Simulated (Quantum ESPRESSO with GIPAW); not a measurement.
# Reading a 27Al spectrum of Al4C3

A crystal of composition Al4C3 (one database entry, not always the ambient form) has the 27Al spectrum and parameters below, calculated by GIPAW (PBEsol; shifts against aqueous Al3+, scatter of the reference line 2 ppm; spans on the shift scale).

```tsv
line	δ_iso (ppm)	relative area	span (ppm)	skew
A	110.6	1	71.7	-1.00
B	94.3	1	125.0	1.00
```

What coordination and symmetry does each Al site have?

A and B: skew ±1 point to an axis of order three or more.  The structure behind these values (space group R-3m; other structures could give like values):

```tsv
line	surroundings	neighbours	bonds (Å)	site symmetry
A	AlC4	4	1.95 to 2.17	3m
B	AlC4	4	1.92 to 2.16	3m
```

Wall times in the study that this comes from, which may hold more runs than are used here (PBEsol, Al4C3, 7 atoms, k-mesh 10×10×10, cutoff 55 Ry), all on 4 MPI ranks of Arm Neoverse V1, shared host:

| program | run | wall time |
| --- | --- | --- |
| Quantum ESPRESSO's pw.x | SCF | 7.8 min |
| Quantum ESPRESSO's gipaw.x | NMR shieldings | 54 min |

Each time is that of one step. Some steps read the files of earlier runs, which need not all be listed here.

[Banner, clock, file and message-heading lines were taken out of the pw.x and gipaw.x logs.]

[Logs are printed without paths, hosts, clocks, repeated set-up lines and the standing remarks that a program may print on its own settings, such as how far it seeks lower states.]

[Hosts, paths, dates, database ids (printed as entryN), source tags and the programs' standing remarks are cut or masked in the printed files.]

[This study's Quantum ESPRESSO runs used a patched development version (8.0dev).]
